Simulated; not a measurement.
# TePb (Fm-3m): phonons against volume

Wanted: mode Grüneisen parameters of TePb and a free-energy fit over volumes.

Method: DFT LDA, scalar-relativistic, plane waves, PAW.

**What experiment says.**

“Correlated local dipoles in PbTe” (2017, arxiv:1709.02863) reports for PbTe, rocksalt, by single-crystal x-ray diffraction (melt-grown single-crystal fragment, about 42 um across, 125 K): lattice constant a (cubic lattice constant a at 125 K) 6.4397 ± 0.0001 Å.

## Step 1: Starting point

Symmetry: Fm-3m, No. 225, cubic system. Conventional cell: a = 6.462 Å, b = 6.462 Å, c = 6.462 Å, α = 90.00°, β = 90.00°, γ = 90.00°. Nearest to Te lie 6 Pb at 3.23 Å. Pb has 6 Te at 3.23 Å nearest. Farther neighbours and most contacts between anions are not listed.

## Step 2: Probe on a coarse mesh

A cheap single point shows whether the cell is a metal or an insulator and how far it is from rest; that sets the k-mesh and the occupations of what follows.

input.yaml

```yaml
crystal:
  lattice:
    - [0.0, 3.231, 3.231]
    - [3.231, 0.0, 3.231]
    - [3.231, 3.231, 0.0]
  atoms:
    - { symbol: Te, position: [0.5, 0.5, 0.5] }
    - { symbol: Pb, position: [0.0, 0.0, 0.0] }
kpoints:
  mp_grid: { grid: [6, 6, 6] }
hamiltonian:
  xc: lda
scf:
  occupations: { method: gaussian, width: 0.1 }
output:
  forces: true
  stress: true
  eigenvalues: true
```

Run with:

```console
$ dft run input.yaml --threads 4 --pin off --max-ram 8192MiB --backend cpu --events-out ev --progress --plain --runs-dir out
```

Numbers of over 12 decimals in the logs are rounded to 6 here.

Output:

```text
Engine: dft, aarch64-unknown-linux-gnu
Pseudopotentials: kind: paw
Pseudopotential: Te, paw, valence charge 16, recommended cutoff 420 eV (normal), Te.paw
Pseudopotential: Pb, paw, valence charge 14, recommended cutoff 420 eV (normal), Pb.paw
Functional definition: SPW92
  exchange = slater_x
  correlation = pw_c
Crystal: 2 atoms, lattice volume = 67.459 Å³
Basis set: ecut = 420 eV, 1363 PW (Γ)
Bands: 19, of which v1, the nominal top of the filled ones, is band 15 counted from 1 (14 counted from 0)
Symmetry: 48 space group operations
Space group: Fm-3m (ITA 225), of the structure as read, at distance tolerance 4.1e-5 Å
k-points: 16 of 216
Non-local potential: Te, projectors of the file, l = 0: 2, l = 1: 2, l = 2: 2, l = 3: 2
Non-local potential: Pb, projectors of the file, l = 0: 2, l = 1: 2, l = 2: 2, l = 3: 2
PAW form: soft (Blöchl's): semilocal exchange-correlation on the pseudo side does not see the compensation charge
PAW frozen core: Te, regenerated for the run's functional, and the local potential with it (the file was generated under x = pbe(κ = 0.804, μ = 0.219515), c = pbe(β = 0.066725))
PAW frozen core: Pb, regenerated for the run's functional, and the local potential with it (the file was generated under x = pbe(κ = 0.804, μ = 0.219515), c = pbe(β = 0.066725))
PAW one-centre angular grid: Te, 590 points (default); XC on 64 Gauss nodes
PAW one-centre angular grid: Pb, 590 points (default); XC on 64 Gauss nodes
Initial density: superposition of atomic densities (neutral atoms: chi_scale 0, normalization atom), corrected by the library's trained network
Initial wavefunctions: pseudopotential atomic-orbital guess
Functional: x = slater, c = lda
SCF iter   1: F=—  HF=-18430.260848 eV  |F-HF|=—  |Δ(HF+E_count)|=         —  Δρ=4.29e-3  dr2=7.12e-3  ethr=1.77e-3  ⟨swp⟩=6.4  Hψ=1555  notcnv=0
preconditioner: auto → none  [insulator: Δε(μ)=0.638 eV  Ē_g=14.622 eV  σ=0.100 eV  W_gap=1.00  n_scr=14 (ndim 8)  ℏωp=20.2 eV  f_vac=0.014  D(μ)=0.00/eV (n_scr^D=0)  ε∞_Penn≈2.9]
SCF iter   2: F=—  HF=-18430.256445 eV  |F-HF|=—  |Δ(HF+E_count)|=   4.40e-3  Δρ=1.80e-3  dr2=1.05e-3  ethr=2.37e-5  ⟨swp⟩=2.4  Hψ=653  notcnv=0
SCF iter   3: F=—  HF=-18430.256298 eV  |F-HF|=—  |Δ(HF+E_count)|=   1.47e-4  Δρ=4.61e-4  dr2=2.89e-4  ethr=3.51e-6  ⟨swp⟩=2.0  Hψ=459  notcnv=0
SCF iter   4: F=—  HF=-18430.256214 eV  |F-HF|=—  |Δ(HF+E_count)|=   8.43e-5  Δρ=1.47e-4  dr2=9.35e-6  ethr=9.63e-7  ⟨swp⟩=2.6  Hψ=438  notcnv=0
SCF iter   5: F=—  HF=-18430.256212 eV  |F-HF|=—  |Δ(HF+E_count)|=   1.86e-6  Δρ=2.70e-5  dr2=5.26e-7  ethr=3.12e-8  ⟨swp⟩=2.2  Hψ=539  notcnv=0
SCF iter   6: F=-18430.256212 eV  HF=-18430.256212 eV  |F-HF|=2.87e-9  |Δ(HF+E_count)|=   2.63e-7  Δρ=5.65e-6  dr2=1.40e-8  ethr=3.33e-10  ⟨swp⟩=6.8  Hψ=1569  notcnv=0
SCF 1 converged in 6 iterations: F = -18430.256212 eV  dr2 = 1.40e-8
  greatest PAW one-centre occupation: 0.999 electrons in one spin orbital (limit 2), on the Te atom at site 0 (counted from 0), in its partial waves of l = 2
SCF converged after 6 iterations
Free energy (F): -18430.256212 eV
Harris-Foulkes:  -18430.256212 eV  (|F-HF|=2.87e-9)
Internal energy: -18430.256212 eV  (E = F + TS)
E sigma→0 (E₀):  -18430.256212 eV
Entropy (-TS):   -0.000000 eV (-0.000 meV/atom)
Fermi energy:    8.665903 eV
--- Per-component energies (eV) ---
  E_band       = -325.089000
  E_kinetic    = 469.893347
  E_local      = -2396.483394  (includes V_loc(G=0)·N_el)
  E_nonlocal   = 49.370918
  E_hartree    = 1253.895267
  E_xc         = -343.347817
  E_vxc        = -238.748462  (∫ρ·V_xc dr)
  E_paw        = -14611.266154  (= ΣΔE_a)
  E_vpaw       = -716.911446  (= ΣTr[D̂ρ^β])
  E_aug_tail   = -0.000162  (compensation charges beyond the density's cutoff)
  E_ewald      = -2852.919164
  E_core_change = 0.600948  (= ΣΔE_core)
  E_smearing   = -0.000000  (= −TS)
  E_closure    = 0.000000  (closes the sum)
  Σ components = -18430.256212   (vs F -18430.256212, Δ=0.00e0)
--- Forces (eV/Å), atoms counted from 1 ---
  atom   1  Te     0.00000000    -0.00000000     0.00000000
  atom   2  Pb    -0.00000000     0.00000000    -0.00000000
  max |Σ_I F_I| component: 2.18e-29 eV/Å
--- Stress (GPa, compression-positive) ---
       -1.704086       0.000000       0.000000
        0.000000      -1.704086      -0.000000
        0.000000       0.000000      -1.704086
  P = ⅓ Tr σ = -1.7041 GPa (-17.041 kbar)
--- Band table (eV; the first three rows and the last of 16) ---
  k-point 0: bands = [... 11 lower, 2.6170, 7.0241, 7.0241, 7.0241, 12.3500, 12.3500, 12.3500, 14.2035]
  k-point 1: bands = [... 11 lower, 1.9134, 7.0979, 7.0979, 7.3922, 11.1759, 11.4400, 11.4400, 14.0058]
  k-point 2: bands = [... 11 lower, 0.5461, 7.3190, 7.3190, 7.9499, 9.7353, 10.1597, 10.1597, 14.9261]
  k-point 15: bands = [... 11 lower, 0.4422, 4.1931, 5.0167, 7.1012, 11.0900, 12.6732, 14.2728, 14.3140]
```

It took 0.93 s on 4 threads of Arm Neoverse V2, shared host; peak memory 0.32 GiB; 1.7 s of CPU time.

In the SCF lines HF is the Harris–Foulkes energy and dr2 the Hartree energy of the density residual, in eV; the loop may stop once dr2 is under the threshold and the program's other checks hold. Hψ counts applications of the Hamiltonian.

Numbers from this step:

- pressure: -1.704 GPa
- volume per atom: 33.73 Å³
- gap on the k-mesh: 0.6505 eV

The start is under -1.7 GPa at this level and looks like an insulator or semiconductor on this mesh.

## Step 3: Finding the static equilibrium

The vibrations must be taken about the equilibrium of this functional, not about the starting cell, so the structure is relaxed.

input.yaml, the sections that differ from step 2:

```yaml
kpoints:
  mp_grid: { grid: [8, 8, 8] }
scf:
  occupations: { method: gaussian, width: 0.02 }
relax:
  adjacent_minimum: "off"
  f_tol: 0.005
  max_steps: 80
  cell: { stress_tol: 0.05 }
# crystal, hamiltonian, output: as in step 2
```

Output:

```text
[...]
Crystal: 2 atoms, lattice volume = 67.459 Å³
Basis set: ecut = 420 eV, 1363 PW (Γ)
Bands: 19, of which v1, the nominal top of the filled ones, is band 15 counted from 1 (14 counted from 0)
Symmetry: 48 space group operations
[...]
k-points: 29 of 512
[...]
SCF iter   1: F=—  HF=-18430.259918 eV  |F-HF|=—  |Δ(HF+E_count)|=         —  Δρ=4.28e-3  dr2=7.18e-3  ethr=1.77e-3  ⟨swp⟩=6.8  Hψ=2900  notcnv=0
[...]
SCF iter   6: F=-18430.255074 eV  HF=-18430.255074 eV  |F-HF|=1.48e-9  |Δ(HF+E_count)|=   4.34e-7  Δρ=5.73e-6  dr2=1.60e-8  ethr=3.33e-10  ⟨swp⟩=7.1  Hψ=2902  notcnv=0
SCF 1 converged in 6 iterations: F = -18430.255074 eV  dr2 = 1.60e-8
[...]
relax step   1: F+E_penalty+E_count = -18430.25507392 eV  Δ(F+E_penalty+E_count) = +0.000e0 eV  max|allowed force component| = 1.367e-29 eV/Å  Δτ_max = 0.0000 Å  P = -1.708 GPa  Ω = 67.459 Å³  (6 SCF iters, dr2 threshold 1.00e-7 eV, accepted)
Crystal: 2 atoms, lattice volume = 64.072 Å³
Basis set: ecut = 420 eV, 1243 PW (Γ)
[...]
iter 1 solved again at ethr=2.36e-6 eV; its pass at ethr=3.10e-3 eV (dr2=7.09e-4 eV) is discarded
[...]
SCF iter   6: F=-18430.267776 eV  HF=-18430.267776 eV  |F-HF|=0.00e0  |Δ(HF+E_count)|=  6.84e-10  Δρ=1.90e-7  dr2=1.65e-11  ethr=7.52e-12  ⟨swp⟩=1.8  Hψ=1706  notcnv=0
SCF 2 converged in 6 iterations: F = -18430.267776 eV  dr2 = 1.65e-11
relax step   2: F+E_penalty+E_count = -18430.26777615 eV  Δ(F+E_penalty+E_count) = -1.270e-2 eV  max|allowed force component| = 4.786e-29 eV/Å  Δτ_max = 0.0000 Å  P = +0.677 GPa  Ω = 64.072 Å³  energy of the carried Pulay correction = +5.766e-4 eV  (6 SCF iters, dr2 threshold 2.00e-7 eV, accepted)
Crystal: 2 atoms, lattice volume = 64.998 Å³
[...]
SCF iter   3: F=-18430.269409 eV  HF=-18430.269409 eV  |F-HF|=2.30e-8  |Δ(HF+E_count)|=   9.21e-7  Δρ=1.46e-5  dr2=7.80e-8  ethr=6.67e-10  ⟨swp⟩=4.8  Hψ=2759  notcnv=0
SCF 3 converged in 3 iterations: F = -18430.269409 eV  dr2 = 7.80e-8
relax step   3: F+E_penalty+E_count = -18430.26940921 eV  Δ(F+E_penalty+E_count) = -1.633e-3 eV  max|allowed force component| = 7.626e-30 eV/Å  Δτ_max = 0.0000 Å  P = -0.045 GPa  Ω = 64.998 Å³  energy of the carried Pulay correction = +4.140e-4 eV  (3 SCF iters, dr2 threshold 2.00e-7 eV, accepted)
[...]
SCF iter   6: F=-18430.269012 eV  HF=-18430.269012 eV  |F-HF|=3.64e-12  |Δ(HF+E_count)|=    0.00e0  Δρ=9.22e-9  dr2=2.59e-14  ethr=1.00e-12  ⟨swp⟩=5.0  Hψ=2478  notcnv=0
SCF 4 converged in 6 iterations: F = -18430.269012 eV  dr2 = 2.59e-14
relax step   4: F+E_penalty+E_count = -18430.26901199 eV  Δ(F+E_penalty+E_count) = +3.972e-4 eV  max|allowed force component| = 9.828e-30 eV/Å  Δτ_max = 0.0000 Å  P = -0.048 GPa  Ω = 64.998 Å³  stress off target by 4.83e-2 GPa  SCF on the basis re-selected at this cell (its energy is not comparable with the rows above)  (6 SCF iters)
basis re-selected at this cell: Δ(F+E_penalty+E_count) = +3.972e-4 eV, ΔP = -0.003 GPa vs the last step (what re-selecting the basis moved, of the pressure what is left beyond the Pulay correction that the steps carried, after the strain that the cell walked since its last selection, with what the two solves' SCF thresholds leave and, on support functions, any second-order correction that the steps lacked; it is no m [...]
SCF converged after 6 iterations
Free energy (F): -18430.269012 eV
[...]
Internal energy: -18430.269012 eV  (E = F + TS)
E sigma→0 (E₀):  -18430.269012 eV
Fermi energy:    9.240290 eV
[...]
--- Stress (GPa, compression-positive) ---
       -0.048273      -0.000000      -0.000000
       -0.000000      -0.048273      -0.000000
       -0.000000      -0.000000      -0.048273
  P = ⅓ Tr σ = -0.0483 GPa (-0.483 kbar)
--- Band table (eV; the first three rows and the last of 29) ---
  k-point 0: bands = [... 11 lower, 3.3158, 7.4838, 7.4838, 7.4838, 12.9954, 12.9954, 12.9954, 14.7262]
  k-point 1: bands = [... 11 lower, 2.8382, 7.5269, 7.5269, 7.7565, 12.1946, 12.3838, 12.3838, 14.5104]
  k-point 2: bands = [... 11 lower, 1.7848, 7.6612, 7.6612, 8.2417, 10.9841, 11.3225, 11.3225, 14.8211]
  k-point 28: bands = [... 11 lower, 0.7504, 4.9109, 4.9109, 8.5622, 10.5154, 14.1512, 14.1512, 15.8469]
--- Relaxed structure (3 steps of the walk, 3 accepted, 1 SCFs on fresh bases) ---
  F+E_penalty+E_count = -18430.26901199 eV   max|allowed force component| = 9.828e-30 eV/Å   (the final SCF, on the basis selected at the relaxed cell)
  cell:  # Å, volume = 64.9980 Å³
    - [0, 3.191220, 3.191220]
    - [3.191220, 0, 3.191220]
    - [3.191220, 3.191220, 0]
  atoms:
    - { symbol: Te, position: [0.5, 0.5, 0.5] }
    - { symbol: Pb, position: [0, 0, 0] }
```

It took 2.3 s on 4 threads; peak memory 0.38 GiB.

Step by step:

```
step  energy less that of the first step (eV)  largest force component (eV/Å)  pressure (GPa)  volume (Å³)
   1                                   0.0000                          0.0000           -1.71        67.46
   2                                  -0.0127                          0.0000            0.68        64.07
   3                                  -0.0143                          0.0000           -0.05        65.00
  4*                                  -0.0139                          0.0000           -0.05        65.00
```

Relaxation steps marked * repeat the geometry before them on a plane-wave basis chosen anew for their cell, so energy and pressure can jump there.

Forces are held to the 48 operations that the run works with; a distortion that breaks them can't arise in this run.

```
conventional cell, symmetrised  before  after  change
                         a (Å)   6.462  6.382  -1.2 %
                         b (Å)   6.462  6.382  -1.2 %
                         c (Å)   6.462  6.382  -1.2 %
              volume (Å³/atom)   33.73  32.50  -3.6 %
```

The relaxed structure:

```xyz
2
Lattice="0.0000 3.1912 3.1912 3.1912 0.0000 3.1912 3.1912 3.1912 0.0000" Properties=species:S:1:pos:R:3 pbc="T T T"
Te    3.1912    3.1912    3.1912
Pb    0.0000    0.0000    0.0000
```

Numbers from this step:

```
pressure          : -0.04827 GPa
gap on the k-mesh : 0.5721 eV
volume per atom   : 32.50 Å³
```

The relaxation ends with a pressure of -0.05 GPa.

## Step 4: A second relaxation

The relaxation is run once more from where the first one ended, as the script does after a large change of volume or of the gap, with mesh and occupations reviewed.

input.yaml, the sections that differ from step 3:

```yaml
crystal:
  lattice:
    - [0.0, 3.1912201821, 3.1912201821]
    - [3.1912201821, 0.0, 3.1912201821]
    - [3.1912201821, 3.1912201821, 0.0]
  atoms:
    - { symbol: Te, position: [0.5, 0.5, 0.5] }
    - { symbol: Pb, position: [0.0, 0.0, 0.0] }
kpoints:
  mp_grid: { grid: [10, 10, 10] }
output:
  forces: true
  stress: true
  eigenvalues: true
  write_density: true
  write_potential: true
  elf: true
  volumetric_format: npy
# hamiltonian, scf, relax: as in step 3
```

Output:

```text
[...]
Crystal: 2 atoms, lattice volume = 64.998 Å³
Basis set: ecut = 420 eV, 1243 PW (Γ)
Bands: 19, of which v1, the nominal top of the filled ones, is band 15 counted from 1 (14 counted from 0)
Symmetry: 48 space group operations
[...]
k-points: 47 of 1000
[...]
SCF iter   1: F=—  HF=-18430.273861 eV  |F-HF|=—  |Δ(HF+E_count)|=         —  Δρ=4.38e-3  dr2=6.66e-3  ethr=1.77e-3  ⟨swp⟩=6.7  Hψ=4737  notcnv=0
[...]
SCF iter   6: F=-18430.269301 eV  HF=-18430.269301 eV  |F-HF|=1.28e-9  |Δ(HF+E_count)|=   3.25e-7  Δρ=5.68e-6  dr2=1.52e-8  ethr=3.33e-10  ⟨swp⟩=10.7  Hψ=7125  notcnv=0
SCF 1 converged in 6 iterations: F = -18430.269301 eV  dr2 = 1.52e-8
[...]
relax step   1: F+E_penalty+E_count = -18430.26930078 eV  Δ(F+E_penalty+E_count) = +0.000e0 eV  max|allowed force component| = 1.362e-28 eV/Å  Δτ_max = 0.0000 Å  P = -0.059 GPa  Ω = 64.998 Å³  (6 SCF iters, dr2 threshold 1.00e-7 eV, accepted)
Crystal: 2 atoms, lattice volume = 64.885 Å³
[...]
SCF iter   6: F=-18430.269332 eV  HF=-18430.269332 eV  |F-HF|=0.00e0  |Δ(HF+E_count)|=    0.00e0  Δρ=1.17e-8  dr2=7.27e-14  ethr=1.00e-12  ⟨swp⟩=4.8  Hψ=3921  notcnv=0
SCF 2 converged in 6 iterations: F = -18430.269332 eV  dr2 = 7.27e-14
relax step   2: F+E_penalty+E_count = -18430.26933183 eV  Δ(F+E_penalty+E_count) = -3.105e-5 eV  max|allowed force component| = 9.910e-30 eV/Å  Δτ_max = 0.0000 Å  P = +0.026 GPa  Ω = 64.885 Å³  energy of the carried Pulay correction = +1.925e-5 eV  (6 SCF iters, accepted)
[...]
SCF iter   1: F=—  HF=-18430.269311 eV  |F-HF|=—  |Δ(HF+E_count)|=         —  Δρ=2.18e-6  dr2=5.91e-10  ethr=2.41e-7  ⟨swp⟩=3.6  Hψ=7195  notcnv=0
eigensolver tolerance schedule: the retry pair's looser diagonalisation over-reported the residual by 122221.12 of it (diagonalisation noise at an unbounded share of the residual, at the tolerance the schedule requests for it); recorded, not acted on — ethr = c·dr2/N_el stays at c = 1.0e-1
SCF iter   2: F=—  HF=-18430.269311 eV  |F-HF|=—  |Δ(HF+E_count)|=   1.35e-7  Δρ=1.28e-6  dr2=2.79e-10  ethr=1.97e-12  ⟨swp⟩=4.3  Hψ=2568  notcnv=0
[...]
SCF iter   8: F=-18430.269311 eV  HF=-18430.269311 eV  |F-HF|=3.64e-12  |Δ(HF+E_count)|=    0.00e0  Δρ=4.33e-10  dr2=9.61e-17  ethr=1.00e-12  ⟨swp⟩=3.0  Hψ=2605  notcnv=0
SCF 3 converged in 8 iterations: F = -18430.269311 eV  dr2 = 9.61e-17
relax step   3: F+E_penalty+E_count = -18430.26931128 eV  Δ(F+E_penalty+E_count) = +2.055e-5 eV  max|allowed force component| = 1.091e-29 eV/Å  Δτ_max = 0.0000 Å  P = +0.026 GPa  Ω = 64.885 Å³  stress off target by 2.59e-2 GPa  SCF on the basis re-selected at this cell (its energy is not comparable with the rows above)  (8 SCF iters)
[...]
SCF converged after 8 iterations
Free energy (F): -18430.269311 eV
[...]
Internal energy: -18430.269311 eV  (E = F + TS)
E sigma→0 (E₀):  -18430.269311 eV
Fermi energy:    9.267859 eV
[...]
--- Stress (GPa, compression-positive) ---
        0.025857      -0.000000      -0.000000
       -0.000000       0.025857      -0.000000
       -0.000000       0.000000       0.025857
  P = ⅓ Tr σ = 0.0259 GPa (0.259 kbar)
--- Band table (eV; the first three rows and the last of 47) ---
  k-point 0: bands = [... 11 lower, 3.3496, 7.5055, 7.5055, 7.5055, 13.0265, 13.0265, 13.0265, 14.7512]
  k-point 1: bands = [... 11 lower, 3.0311, 7.5330, 7.5330, 7.6919, 12.4632, 12.6060, 12.6060, 14.5663]
  k-point 2: bands = [... 11 lower, 2.2657, 7.6184, 7.6184, 8.0760, 11.4803, 11.7739, 11.7739, 14.6193]
  k-point 46: bands = [... 11 lower, 0.8385, 4.6749, 5.2043, 8.1324, 11.0814, 13.5924, 14.7176, 15.3545]
--- Relaxed structure (2 steps of the walk, 2 accepted, 1 SCFs on fresh bases) ---
[...]
cell:  # Å, volume = 64.8846 Å³
    - [0, 3.189363, 3.189363]
    - [3.189363, 0, 3.189363]
    - [3.189363, 3.189363, 0]
  atoms:
    - { symbol: Te, position: [0.5, 0.5, 0.5] }
    - { symbol: Pb, position: [0, 0, 0] }
```

The job ended after 2.7 s (4 threads; peak memory 0.4 GiB; 9.7 s of CPU time).

Little changed from the start: no atom moved by 0.005 Å and no cell edge by 0.1 %.

This step gave:

```
pressure          : 0.02586 GPa
gap on the k-mesh : 0.5684 eV
volume per atom   : 32.44 Å³
```

ELF in the ac plane of the conventional cell at fractional y = 0.000, with atoms of Te and Pb within 0.2 Å of it. It is the smooth field of the valence electrons, not physical close to the nuclei.

Values, 10 rows by 16 columns, each cell a mean:
```
0.13 0.29 0.38 0.28 0.44 0.59 0.43 0.19 0.15 0.32 0.55 0.55 0.30 0.34 0.36 0.18
0.36 0.34 0.26 0.16 0.25 0.51 0.58 0.56 0.55 0.58 0.57 0.36 0.16 0.21 0.31 0.35
0.45 0.41 0.30 0.15 0.10 0.18 0.29 0.36 0.37 0.33 0.23 0.11 0.11 0.24 0.37 0.44
0.48 0.54 0.59 0.44 0.21 0.25 0.36 0.37 0.36 0.37 0.30 0.20 0.31 0.57 0.58 0.50
0.09 0.25 0.53 0.56 0.32 0.35 0.34 0.10 0.06 0.23 0.39 0.29 0.46 0.59 0.39 0.11
0.15 0.32 0.55 0.55 0.30 0.34 0.36 0.18 0.13 0.29 0.38 0.28 0.44 0.59 0.43 0.19
0.55 0.58 0.57 0.36 0.16 0.21 0.31 0.35 0.36 0.34 0.26 0.16 0.25 0.51 0.58 0.56
0.37 0.33 0.23 0.11 0.11 0.24 0.37 0.44 0.45 0.41 0.30 0.15 0.10 0.18 0.29 0.36
0.36 0.37 0.30 0.20 0.31 0.57 0.58 0.50 0.48 0.54 0.59 0.44 0.21 0.25 0.36 0.37
0.06 0.23 0.39 0.29 0.46 0.59 0.39 0.11 0.09 0.25 0.53 0.56 0.32 0.35 0.34 0.10
```
Columns run along a (6.4 Å), rows up along c (6.4 Å), edges of the conventional cell, whose origin can differ from the input's. Atoms in or near the plane, at fractional coordinates: Te at (0.50, 0.00), Te at (0.00, 0.50), Pb at (0.00, 0.00), Pb at (0.50, 0.50).

Valence density in the ac plane of the conventional cell at fractional y = 0.000, with atoms of Te and Pb within 0.2 Å of it. It is the smooth field of the valence electrons, not physical close to the nuclei.

Ten steps, logarithmic in the rise over the least value, from '_' (0 e/Å³) to '@' (15 e/Å³), each cell a mean:
```
%%##==::....--**@@@@##==::....--**%%
**++--......::==****++--......::==**
----..______..::------::..____..::--
....__________....::....________....
....__________........__________....
::::..________..::::::..______....::
++--::..____..--==++==::..__..::--==
%%**--::....--++####**==::....--++##
@@%%++::....--**%%%%##++::..::--**@@
@@##==::....--**%%%%##==::....--**@@
**++--......::==****++--......::==**
----::..____..::------..______..::--
::....________........__________....
....__________........__________....
::::..______....::::::..________..::
++==::..__..::--==++--::..____..--==
##**==::....--++##%%**--::....--++##
%%##++::..::--**@@@@%%++::....--**%%
```
Columns run along a (6.4 Å), rows up along c (6.4 Å), edges of the conventional cell, whose origin can differ from the input's. Atoms in or near the plane, at fractional coordinates: Te at (0.50, 0.00), Te at (0.00, 0.50), Pb at (0.00, 0.00), Pb at (0.50, 0.50).

Electrostatic potential energy in the ac plane of the conventional cell at fractional y = 0.000, with atoms of Te and Pb within 0.2 Å of it. With pseudopotentials it is smooth inside the atoms' cores, unlike the true potential.

Ten even steps from '0' (-32 eV) to '9' (34 eV), each cell a mean:
```
101565459973565301
003566535644566410
245666654345666643
566666665566666665
666666666666666666
556666655456666655
334666531024666543
853566400002566447
983565201200465369
973565301101565459
644566410003566535
345666643245666654
566666665566666665
666666666666666666
456666655556666655
024666543334666531
002566447853566400
200465369983565201
```
Columns run along a (6.4 Å; values clipped at the 3rd and 97th percentile), rows up along c (6.4 Å), edges of the conventional cell, whose origin can differ from the input's. Atoms in or near the plane, at fractional coordinates: Te at (0.50, 0.00), Te at (0.00, 0.50), Pb at (0.00, 0.00), Pb at (0.50, 0.50).

(Continued in part 2 of 4.)

[Logs are printed without paths, hosts, clocks, repeated set-up lines and the standing remarks that a program may print on its own settings, such as how far it seeks lower states.]

[Hosts, paths, dates, database ids (printed as entryN), source tags and the programs' standing remarks are cut or masked in the printed files.]

[A step with changed settings may run another functional than the one named; its input shows which.]

[Pressures of single members of a volume series are the stress at the run's cutoff; with an incomplete basis they can lie off −dE/dV of the same runs, and they are not shown converged.]
